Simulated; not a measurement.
# Charge state +1 of V_O-H in CaO (Fm-3m)

How does the lattice of CaO (Fm-3m) respond to V_O-H at charge +1, and which states lie at the filling edge? The model is a cell of 54 host atoms with 1 O taken out and 1 H put in.

Program: an electronic-structure code. Level of theory: plane-wave PAW DFT, r2SCAN; relaxation and single points of a defect supercell at fixed charge in a uniform background. Results are calculated unless marked as measured.

## (1) The structure

The cell holds 54 atoms: 27 Ca, 26 O and 1 H. Cell: a = 10.173 Å, b = 10.173 Å, c = 10.173 Å, α = 60.0°, β = 60.0°, γ = 60.0°. It derives from CaO (space group Fm-3m). Nearest the centre at fractional (0.500, 0.500, 0.500): H54 at 0.70 Å, Ca46 at 2.40 Å, Ca34 at 2.40 Å, Ca50 at 2.40 Å, Ca28 at 2.40 Å, Ca32 at 2.40 Å, Ca44 at 2.40 Å, O22 at 3.39 Å. The cell carries charge +1.

Screening for the image-charge correction: ε∞ = 3.85, ε0 = 16.67, computed on the host (DFPT, PBEsol, on the r2SCAN cell), and a cell off the functional's own equilibrium shifts the ionic part.

The cell's shortest repeat is 10.2 Å.

## (2) Relaxation, r2SCAN

Each atom starts 0.05 Å or so off its site in a random direction: a symmetric start keeps its symmetry, and would miss off-centre moves and Jahn–Teller distortions. Forces are taken at one point at (¼, ¼, ¼). The cell holds 1 electron fewer than the neutral one, with a uniform background that keeps it neutral on the whole.

Contents of qp1.relax/input.yaml:

```yaml
crystal:
  lattice:
    - [0.0, 7.19307716, 7.19307716]
    - [7.19307716, 0.0, 7.19307716]
    - [7.19307716, 7.19307716, 0.0]
  atoms:
    - { symbol: Ca, position: [0.0, 0.0, 0.0] }
    - { symbol: O, position: [0.16666667, 0.16666667, 0.16666667] }
    - { symbol: Ca, position: [0.0, 0.0, 0.33333333] }
    - { symbol: O, position: [0.16666667, 0.16666667, 0.5] }
    - { symbol: Ca, position: [0.0, 0.0, 0.66666667] }
    - { symbol: O, position: [0.16666667, 0.16666667, 0.83333333] }
    - { symbol: Ca, position: [0.0, 0.33333333, 0.0] }
    - { symbol: O, position: [0.16666667, 0.5, 0.16666667] }
    - { symbol: Ca, position: [0.0, 0.33333333, 0.33333333] }
    - { symbol: O, position: [0.16666667, 0.5, 0.5] }
    - { symbol: Ca, position: [0.0, 0.33333333, 0.66666667] }
    - { symbol: O, position: [0.16666667, 0.5, 0.83333333] }
    - { symbol: Ca, position: [0.0, 0.66666667, 0.0] }
    - { symbol: O, position: [0.16666667, 0.83333333, 0.16666667] }
    - { symbol: Ca, position: [0.0, 0.66666667, 0.33333333] }
    - { symbol: O, position: [0.16666667, 0.83333333, 0.5] }
    - { symbol: Ca, position: [0.0, 0.66666667, 0.66666667] }
    - { symbol: O, position: [0.16666667, 0.83333333, 0.83333333] }
    - { symbol: Ca, position: [0.33333333, 0.0, 0.0] }
    - { symbol: O, position: [0.5, 0.16666667, 0.16666667] }
    - { symbol: Ca, position: [0.33333333, 0.0, 0.33333333] }
    - { symbol: O, position: [0.5, 0.16666667, 0.5] }
    - { symbol: Ca, position: [0.33333333, 0.0, 0.66666667] }
    - { symbol: O, position: [0.5, 0.16666667, 0.83333333] }
    - { symbol: Ca, position: [0.33333333, 0.33333333, 0.0] }
    - { symbol: O, position: [0.5, 0.5, 0.16666667] }
    - { symbol: Ca, position: [0.33333333, 0.33333333, 0.33333333] }
    - { symbol: Ca, position: [0.33333333, 0.33333333, 0.66666667] }
    - { symbol: O, position: [0.5, 0.5, 0.83333333] }
    - { symbol: Ca, position: [0.33333333, 0.66666667, 0.0] }
    - { symbol: O, position: [0.5, 0.83333333, 0.16666667] }
    - { symbol: Ca, position: [0.33333333, 0.66666667, 0.33333333] }
    - { symbol: O, position: [0.5, 0.83333333, 0.5] }
    - { symbol: Ca, position: [0.33333333, 0.66666667, 0.66666667] }
    - { symbol: O, position: [0.5, 0.83333333, 0.83333333] }
    - { symbol: Ca, position: [0.66666667, 0.0, 0.0] }
    - { symbol: O, position: [0.83333333, 0.16666667, 0.16666667] }
    - { symbol: Ca, position: [0.66666667, 0.0, 0.33333333] }
    - { symbol: O, position: [0.83333333, 0.16666667, 0.5] }
    - { symbol: Ca, position: [0.66666667, 0.0, 0.66666667] }
    - { symbol: O, position: [0.83333333, 0.16666667, 0.83333333] }
    - { symbol: Ca, position: [0.66666667, 0.33333333, 0.0] }
    - { symbol: O, position: [0.83333333, 0.5, 0.16666667] }
    - { symbol: Ca, position: [0.66666667, 0.33333333, 0.33333333] }
    - { symbol: O, position: [0.83333333, 0.5, 0.5] }
    - { symbol: Ca, position: [0.66666667, 0.33333333, 0.66666667] }
    - { symbol: O, position: [0.83333333, 0.5, 0.83333333] }
    - { symbol: Ca, position: [0.66666667, 0.66666667, 0.0] }
    - { symbol: O, position: [0.83333333, 0.83333333, 0.16666667] }
    - { symbol: Ca, position: [0.66666667, 0.66666667, 0.33333333] }
    - { symbol: O, position: [0.83333333, 0.83333333, 0.5] }
    - { symbol: Ca, position: [0.66666667, 0.66666667, 0.66666667] }
    - { symbol: O, position: [0.83333333, 0.83333333, 0.83333333] }
    - { symbol: H, position: [0.548786, 0.451214, 0.548786] }
  host:
    repeats: [3, 3, 3]
    atoms:
      - { symbol: Ca, position: [0.0, 0.0, 0.0] }
      - { symbol: O, position: [0.5, 0.5, 0.5] }
total_charge: 1
basis:
  ecutwfc: 500
  xc_grid: 2
hamiltonian:
  xc: r2scan
  pseudopotentials: { kind: paw, paw: { folder: soft_1 } }
kpoints:
  mp_grid: { grid: [1, 1, 1], shift: [0.25, 0.25, 0.25] }
scf:
  occupations: { method: fixed }
  max_iter: 100
output:
  forces: true
  charged_corrections:
    epsilon: 3.85
    static_epsilon: 16.67
    defect_position: [0.5, 0.5, 0.5]
relax:
  f_tol: 0.02
  max_steps: 80
  random_displacement: { amplitude: 0.05, seed: 2492 }
checkpoint:
  write: "../qp1.relax.run"
  compress: false
  write_wavefunctions: true
  write_every: 100000
```

Launch:

```bash
$ dft run input.yaml --threads 4 --pin off --max-ram 15073MiB --backend cpu --events-out ev --progress --plain --runs-dir out
```

Numbers of over 12 decimals in the logs are rounded to 6 here.

What it wrote:

```text
[... repeated set-up lines and file paths are left out, and long positions are rounded to six places ...]
Engine: dft, aarch64-unknown-linux-gnu
Pseudopotentials: kind: paw
Pseudopotential: Ca, paw, valence charge 10, recommended cutoff 500 eV (meta_gga), soft_1/Ca.paw
Pseudopotential: O, paw, valence charge 6, recommended cutoff 500 eV (meta_gga), soft_1/O.paw
Pseudopotential: H, paw, valence charge 1, recommended cutoff 500 eV (meta_gga), soft_1/H.paw
Functional definition: r2SCAN
  parameter k0 = 0.174
  parameter k1 = 0.065
  parameter a1 = 4.9479
  exchange = r2scan_x(k0 = k0, k1 = k1, a1 = a1)
  correlation = r2scan_c
Crystal: 54 atoms, lattice volume = 744.345 Å³
Basis set: ecut = 500 eV, 18883 PW (Γ), exchange–correlation on 150×150×150 points (8 copies of the dense FFT grid, shifted against one another)
Bands: 267, of which v1, the nominal top of the filled ones, is band 213 counted from 1 (212 counted from 0)
Symmetry: 1 space group operations
k-points: 1
Non-local potential: Ca, projectors of the file, l = 0: 3, l = 1: 2, l = 2: 2
Non-local potential: O, projectors of the file, l = 0: 2, l = 1: 2, l = 2: 1
Non-local potential: H, projectors of the file, l = 0: 2, l = 1: 1
PAW form: soft (Blöchl's): semilocal exchange-correlation on the pseudo side does not see the compensation charge
PAW frozen core: Ca, regenerated for the run's functional (the file was generated under x = pbe(κ = 0.804, μ = 0.219515), c = pbe(β = 0.066725))
PAW frozen core: O, regenerated for the run's functional (the file was generated under x = pbe(κ = 0.804, μ = 0.219515), c = pbe(β = 0.066725))
PAW one-centre angular grid: Ca, 302 points (default); XC on 160 Gauss nodes
PAW one-centre angular grid: O, 302 points (default); XC on 160 Gauss nodes
PAW one-centre angular grid: H, 302 points (default); XC on 160 Gauss nodes
Initial density: superposition of atomic densities (chi_scale 0.1, normalization cell, long waves kept (reshape's long-wave potential 0.31 eV rms))
Initial wavefunctions: pseudopotential atomic-orbital guess
Functional: x = r2scan, c = r2scan; τ floored in thin density (d = 2e-4 eV/Å³)
SCF iter   1: F=—  HF=-64098.074503 eV  |F-HF|=—  |Δ(HF+E_count)|=         —  Δρ=8.89e-2  dr2=5.39e1  dr2_τ=1.23e0  ethr=3.10e-3  ⟨swp⟩=10.0  Hψ=1415  notcnv=0  defer=49
preconditioner: auto → Resta (q_TF=auto, 2.486 Å⁻¹)  ε∞=3.0  [insulator: Δε(μ)=2.567 eV  Ē_g=18.354 eV  n_scr=180 (ndim 8)  ℏωp=26.3 eV  f_vac=0.000  ε∞_Penn≈3.0]
SCF iter   2: F=—  HF=-64092.322312 eV  |F-HF|=—  |Δ(HF+E_count)|=    5.75e0  Δρ=3.81e-2  dr2=1.20e1  dr2_τ=1.70e0  ethr=3.10e-3  ⟨swp⟩=5.0  Hψ=519  notcnv=0  defer=49
SCF iter   3: F=—  HF=-64091.760307 eV  |F-HF|=—  |Δ(HF+E_count)|=   5.62e-1  Δρ=1.83e-2  dr2=2.57e0  dr2_τ=1.81e-1  ethr=2.81e-3  ⟨swp⟩=2.0  Hψ=355  notcnv=0  defer=50
SCF iter   4: F=—  HF=-64092.707679 eV  |F-HF|=—  |Δ(HF+E_count)|=   9.47e-1  Δρ=5.06e-3  dr2=1.69e-1  dr2_τ=1.21e-2  ethr=6.02e-4  ⟨swp⟩=3.0  Hψ=502  notcnv=0  defer=50
SCF iter   5: F=—  HF=-64092.765555 eV  |F-HF|=—  |Δ(HF+E_count)|=   5.79e-2  Δρ=2.17e-3  dr2=2.81e-2  dr2_τ=3.37e-3  ethr=3.96e-5  ⟨swp⟩=5.0  Hψ=438  notcnv=0  defer=52
SCF iter   6: F=—  HF=-64092.761365 eV  |F-HF|=—  |Δ(HF+E_count)|=   4.19e-3  Δρ=4.96e-4  dr2=1.11e-3  dr2_τ=2.09e-4  ethr=6.61e-6  ⟨swp⟩=2.0  Hψ=326  notcnv=0  defer=52
SCF iter   7: F=—  HF=-64092.763660 eV  |F-HF|=—  |Δ(HF+E_count)|=   2.29e-3  Δρ=1.16e-4  dr2=5.69e-5  dr2_τ=1.05e-5  ethr=2.60e-7  ⟨swp⟩=2.0  Hψ=373  notcnv=0  defer=52
SCF iter   8: F=—  HF=-64092.763727 eV  |F-HF|=—  |Δ(HF+E_count)|=   6.71e-5  Δρ=4.94e-5  dr2=1.34e-5  dr2_τ=1.73e-6  ethr=2.35e-9  ⟨swp⟩=4.0  Hψ=776  notcnv=0
SCF iter   9: F=-64092.763726 eV  HF=-64092.763726 eV  |F-HF|=3.60e-7  |Δ(HF+E_count)|=   1.03e-6  Δρ=1.43e-5  dr2=1.04e-6  dr2_τ=1.71e-7  ethr=2.35e-9  ⟨swp⟩=4.0  Hψ=608  notcnv=0
SCF 1 converged in 9 iterations: F = -64092.763726 eV  dr2 = 1.04e-6
  greatest PAW one-centre occupation: 0.995 electrons in one spin orbital (limit 2), on the Ca atom at site 45 (counted from 0), in its partial waves of l = 0
relax step   1: F+E_penalty+E_count = -64092.76372603 eV  Δ(F+E_penalty+E_count) = +0.000e0 eV  max|allowed force component| = 6.524e0 eV/Å  Δτ_max = 0.0000 Å  (9 SCF iters, dr2 threshold 1.00e-5 eV, accepted)
[... the SCF cycles and remarks between the steps are left out from here to the last step ...]
relax step   2: F+E_penalty+E_count = -64094.77714097 eV  Δ(F+E_penalty+E_count) = -2.013e0 eV  max|allowed force component| = 2.034e0 eV/Å  Δτ_max = 0.1947 Å  (6 SCF iters, dr2 threshold 1.00e-4 eV, accepted)
relax step   3: F+E_penalty+E_count = -64095.17269889 eV  Δ(F+E_penalty+E_count) = -3.956e-1 eV  max|allowed force component| = 9.387e-1 eV/Å  Δτ_max = 0.1975 Å  (5 SCF iters, dr2 threshold 1.00e-4 eV, accepted)
relax step   4: F+E_penalty+E_count = -64095.35745980 eV  Δ(F+E_penalty+E_count) = -1.848e-1 eV  max|allowed force component| = 3.390e-1 eV/Å  Δτ_max = 0.2000 Å  (6 SCF iters, dr2 threshold 8.57e-5 eV, accepted)
relax step   5: F+E_penalty+E_count = -64095.38950754 eV  Δ(F+E_penalty+E_count) = -3.205e-2 eV  max|allowed force component| = 1.614e-2 eV/Å  Δτ_max = 0.1255 Å  (5 SCF iters, dr2 threshold 1.50e-5 eV, accepted)
iter 1 solved again at ethr=2.29e-9 eV; its pass at ethr=3.10e-3 eV (dr2=9.75e-6 eV) is discarded
SCF iter   1: F=—  HF=-64095.389501 eV  |F-HF|=—  |Δ(HF+E_count)|=         —  Δρ=4.17e-5  dr2=9.74e-6  dr2_τ=1.05e-6  ethr=2.29e-9  ⟨swp⟩=1.0  Hψ=652  notcnv=0  defer=45
SCF iter   2: F=—  HF=-64095.389505 eV  |F-HF|=—  |Δ(HF+E_count)|=   4.57e-6  Δρ=2.54e-5  dr2=3.97e-6  dr2_τ=2.52e-7  ethr=2.29e-9  ⟨swp⟩=2.0  Hψ=249  notcnv=0  defer=45
SCF iter   3: F=—  HF=-64095.389509 eV  |F-HF|=—  |Δ(HF+E_count)|=   3.82e-6  Δρ=1.41e-5  dr2=1.24e-6  dr2_τ=1.55e-7  ethr=9.31e-10  ⟨swp⟩=2.0  Hψ=432  notcnv=0  defer=45
SCF iter   4: F=-64095.389509 eV  HF=-64095.389509 eV  |F-HF|=2.84e-9  |Δ(HF+E_count)|=   1.52e-7  Δρ=1.66e-6  dr2=1.94e-8  dr2_τ=1.46e-9  ethr=2.35e-11  ⟨swp⟩=3.0  Hψ=820  notcnv=0
SCF 6 converged in 4 iterations: F = -64095.389509 eV  dr2 = 1.94e-8
relax step   6: F+E_penalty+E_count = -64095.38950915 eV  Δ(F+E_penalty+E_count) = -1.608e-6 eV  max|allowed force component| = 1.490e-2 eV/Å  Δτ_max = 0.0000 Å  (4 SCF iters, accepted)
NSCF: frozen V_eff on 1 k-points
the band table was solved once a step of the walk had ended and its energy, with any forces and stress, was formed, with the checks that follow a solve (1224 applications of the Hamiltonian). They found nothing against the state; [...]
iter 1 solved again at ethr=4.55e-12 eV; its pass at ethr=3.10e-3 eV (dr2=1.94e-8 eV) is discarded
SCF iter   1: F=—  HF=-64095.389509 eV  |F-HF|=—  |Δ(HF+E_count)|=         —  Δρ=1.66e-6  dr2=1.93e-8  dr2_τ=1.46e-9  ethr=4.55e-12  ⟨swp⟩=1.0  Hψ=745  notcnv=0
SCF iter   2: F=-64095.389509 eV  HF=-64095.389509 eV  |F-HF|=3.20e-10  |Δ(HF+E_count)|=  7.28e-10  Δρ=8.87e-7  dr2=6.16e-9  dr2_τ=3.59e-10  ethr=4.54e-12  ⟨swp⟩=3.0  Hψ=511  notcnv=0
SCF 7 converged in 2 iterations: F = -64095.389509 eV  dr2 = 6.16e-9
NSCF: frozen V_eff on 1 k-points
the band table was solved once a step of the walk had ended and its energy, with any forces and stress, was formed, with the checks that follow a solve (874 applications of the Hamiltonian). They found nothing against the state; [...]
SCF converged after 2 iterations
Free energy (F): -64095.389509 eV
Harris-Foulkes:  -64095.389509 eV  (|F-HF|=3.20e-10)
Internal energy: -64095.389509 eV  (E = F + TS)
E sigma→0 (E₀):  -64095.389509 eV
Fermi energy:    7.279165 eV
--- Per-component energies (eV) ---
  E_band       = -3076.111373
  E_kinetic    = 11353.395713
  E_local      = -24145.164689  (includes V_loc(G=0)·N_el)
  E_nonlocal   = 3762.227100
  E_hartree    = 8064.147365
  E_xc         = -5333.836765
  E_vxc        = -7593.326291  (∫ρ·V_xc dr)
  E_paw        = -27801.702173  (= ΣΔE_a)
  E_vpaw       = -3047.397815  (= ΣTr[D̂ρ^β])
  E_aug_tail   = 0.006835  (compensation charges beyond the density's cutoff)
  E_vtau       = 465.852920  (kinetic-family band-sum trace: ∫τ·v_τ [+ j·A + Jᵃ·Aᵃ] dr)
  E_ewald      = -29987.674456
  E_core_change = -6.788439  (= ΣΔE_core)
  E_smearing   = -0.000000  (= −TS)
  E_closure    = 0.000000  (closes the sum)
  E_deformation_potential = 19.228281  (in the stress; not in F)
  Σ components = -64095.389509   (vs F -64095.389509, Δ=0.00e0)
--- Forces (eV/Å), atoms counted from 1 ---
  atom   1  Ca    -0.00103523     0.00444245     0.00037572
  atom   2  O     -0.00186232     0.00370990    -0.00079085
  [... 9 atoms left out ...]
  atom  12  O     -0.00021890     0.00163979    -0.00110052
  [... 15 atoms left out ...]
  atom  28  Ca    -0.00078951    -0.00028311    -0.00124561
  atom  29  O     -0.00294050    -0.00165980    -0.00030154
  [... 1 atom left out ...]
  atom  31  O      0.00007096     0.00261076     0.00083959
  atom  32  Ca    -0.00250512    -0.00028432    -0.00051899
  [... 1 atom left out ...]
  atom  34  Ca    -0.00114863     0.00313166    -0.00149659
  [... 9 atoms left out ...]
  atom  44  Ca     0.00422300     0.00101419     0.00165870
  [... 1 atom left out ...]
  atom  46  Ca     0.00253330     0.00316939     0.00119192
  [... 3 atoms left out ...]
  atom  50  Ca    -0.00080587     0.00177936    -0.00212525
  [... 3 atoms left out ...]
  atom  54  H      0.00186504    -0.01326602     0.00011585
  max |Σ_I F_I| component: 8.66e-2 eV/Å
--- Charged-cell corrections in eV (Makov–Payne, q = +1.000 e, ε = 16.670) ---
  F (periodic)     = -64095.389509  (uncorrected; the corrections below are reported, never added to it)
  E_corr1          = +0.137647  (monopole, q²α_M/2εL)
  F Makov-Payne    = -64095.251862  (F + E_corr1; no measured alignment; for a localised charge, not one spread in a band: unchecked)
  no potential alignment in this run, which stands beside a crystal: run the host's input off dft write-host-input, and read the two finished runs by dft place-levels (neither reads a slab, a wire or a sheet, whose cell leaves a vacuum)
--- Band table (eV) ---
  k-point 0: bands = ["-31.7565", "-31.7327", "-31.7304", "-31.7299", [... 259 left out ...] "15.7453", "15.7470", "15.8120", "15.8121"]
--- Relaxed structure (6 steps of the walk, 6 accepted, 0 SCFs on fresh bases) ---
  F+E_penalty+E_count = -64095.38950915 eV   max|allowed force component| = 1.490e-2 eV/Å
  atoms:
    - { symbol: Ca, position: [0.000698, -0.001212, 0.000945] }
    - { symbol: O, position: [0.167085, 0.165221, 0.167329] }
    [... 9 atoms left out ...]
    - { symbol: O, position: [0.170085, 0.498790, 0.831610] }
    [... 15 atoms left out ...]
    - { symbol: Ca, position: [0.327165, 0.325166, 0.674401] }
    - { symbol: O, position: [0.500760, 0.498814, 0.831714] }
    [... 1 atom left out ...]
    - { symbol: O, position: [0.500691, 0.829464, 0.170282] }
    - { symbol: Ca, position: [0.327153, 0.672172, 0.327433] }
    [... 1 atom left out ...]
    - { symbol: Ca, position: [0.327317, 0.672430, 0.674533] }
    [... 9 atoms left out ...]
    - { symbol: Ca, position: [0.674174, 0.325126, 0.327355] }
    [... 1 atom left out ...]
    - { symbol: Ca, position: [0.674318, 0.325349, 0.674507] }
    [... 3 atoms left out ...]
    - { symbol: Ca, position: [0.674360, 0.672403, 0.327530] }
    [... 3 atoms left out ...]
    - { symbol: H, position: [0.501138, 0.498394, 0.501272] }
```

Elapsed: 80 s, on 4 threads of Arm Neoverse V2, shared host; peak memory 1.8 GiB.

The steps of the relaxation:

| step | energy less that of the first step (eV) | largest force component (eV/Å) |
| --- | --- | --- |
| 1 | 0.0000 | 6.5238 |
| 2 | -2.0134 | 2.0343 |
| 3 | -2.4090 | 0.9387 |
| 4 | -2.5937 | 0.3390 |
| 5 | -2.6258 | 0.0161 |
| 6 | -2.6258 | 0.0149 |

The atoms that moved most (Å, from the sites as typed, ahead of the random displacement, the mean shift of all atoms taken out):

| atom | dx | dy | dz | length |
| --- | --- | --- | --- | --- |
| H54 | -0.001 | -0.684 | 0.000 | 0.684 |
| Ca46 | 0.001 | 0.112 | 0.001 | 0.112 |
| Ca50 | 0.001 | 0.014 | 0.100 | 0.101 |
| Ca34 | 0.100 | 0.014 | 0.002 | 0.101 |
| Ca44 | -0.100 | 0.012 | -0.001 | 0.101 |
| Ca28 | -0.001 | 0.012 | -0.100 | 0.100 |
| Ca32 | -0.001 | -0.086 | -0.001 | 0.086 |
| O26 | 0.019 | 0.032 | -0.001 | 0.037 |

The largest force component ends at 0.0149 eV/Å, within the tolerance of 0.02 eV/Å. The energy fell by 2.63 eV, counted from the randomly displaced start.

Neighbours of the ideal centre at the end:

| atom | distance (Å) |
| --- | --- |
| H54 | 0.018 |
| Ca32 | 2.485 |
| Ca50 | 2.494 |
| Ca34 | 2.496 |
| Ca44 | 2.500 |
| Ca28 | 2.501 |
| Ca46 | 2.509 |
| O31 | 3.353 |
| O16 | 3.354 |
| O26 | 3.356 |
| O10 | 3.358 |
| O33 | 3.361 |
| O43 | 3.363 |
| O12 | 3.365 |
| O22 | 3.368 |
| O45 | 3.371 |

Neighbours of the added atoms: H54: Ca46 2.49, Ca44 2.50, Ca28 2.50 Å.

(Continued in part 2 of 2.)

[Logs are printed without paths, hosts, clocks, repeated set-up lines and the standing remarks that a program may print on its own settings, such as how far it seeks lower states.]

[Hosts, paths, dates, database ids (printed as entryN), source tags and the programs' standing remarks are cut or masked in the printed files.]

[A defect's name tells the site on which it was built; relaxed atoms can leave that site.]

[For some hosts the program warned that the k-mesh of the response run may be too coarse for force constants and the static dielectric constant; such warnings are not shown here.]
